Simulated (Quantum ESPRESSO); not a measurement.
Entries from a set of simulations; values are calculated unless marked as measured.

```json
{"subject": "SrO (Fm-3m): modes at Γ and the response to a field", "lattice_ang": [[-2.5334, 0.0, 2.5334], [0.0, 2.5334, 2.5334], [-2.5334, 2.5334, 0.0]], "atoms": [["Sr", 0.5, 0.5, 0.5], ["O", 0.0, 0.0, 0.0]], "method": "DFT LDA, scalar-relativistic, plane waves, GBRV ultrasoft pseudopotentials", "program": "Quantum ESPRESSO 7.5", "settings_of_one_run": "cutoff 55 Ry, 8×8×8 k-mesh, fixed occupations, response threshold 1.00e-18, field response on, q point (0, 0, 0)", "notes": "The database entry behind the starting cell differs from later determinations by our own check (about 0.5 % short). These are harmonic frequencies at zero temperature: anharmonic shifts and linewidths and thermal expansion are left out.", "results": {"space_group_after_relaxation": "Fm-3m", "volume_per_atom": "16.3 Å³", "gap_on_the_k_mesh": "3.13 eV", "highest_optical_zone_centre_mode_no_lo_to_term": "217.0 cm⁻¹", "highest_mode_moved_by_the_lo_to_term": "473.0 cm⁻¹", "mean_high_frequency_dielectric_constant": "3.87", "largest_born_charge_in_size_third_of_the_trace": "2.47 e", "mean_static_dielectric_constant": "18.4", "imaginary_optical_modes_at_the_zone_centre_no_q_mesh_in_this_session": "none"}}
```

Wall times in the study that this comes from, which may hold more runs than are used here (LDA, SrO, 2 atoms), on shared hosts:

| program | run | k-mesh | cutoff | hardware | runs | wall time |
| --- | --- | --- | --- | --- | --- | --- |
| Quantum ESPRESSO's pw.x | SCF | 6×6×6 | 55 Ry | 4 MPI ranks of Intel Xeon Platinum 8488C (Sapphire Rapids) | 1 | 7.2 s |
| Quantum ESPRESSO's pw.x | cell relaxation | 8×8×8 | 66 Ry | 4 MPI ranks of Intel Xeon Platinum 8488C (Sapphire Rapids) | 1 | 41 s |
| Quantum ESPRESSO's pw.x | SCF | 8×8×8 | 55 Ry | 4 MPI ranks of Intel Xeon Platinum 8488C (Sapphire Rapids) | 5 | 9.8 to 14 s each |
| Quantum ESPRESSO's ph.x | phonons by linear response | 8×8×8 | 55 Ry | 4 MPI ranks of Intel Xeon Platinum 8488C (Sapphire Rapids) | 5 | 79 to 99 s each |
| Quantum ESPRESSO's dynmat.x | zone-centre modes, IR and Raman | 8×8×8 | 55 Ry | 1 thread of Intel Xeon Platinum 8488C (Sapphire Rapids) | 2 | 1.3 to 1.6 s each |

Each time is that of one step. Some steps read the files of earlier runs, which need not all be listed here.

[Host names and launcher messages were left out of these logs when they were recorded.]

[Logs are printed without paths, hosts, clocks, repeated set-up lines and the standing remarks that a program may print on its own settings, such as how far it seeks lower states.]

[Hosts, paths, dates, database ids (printed as entryN), source tags and the programs' standing remarks are cut or masked in the printed files.]
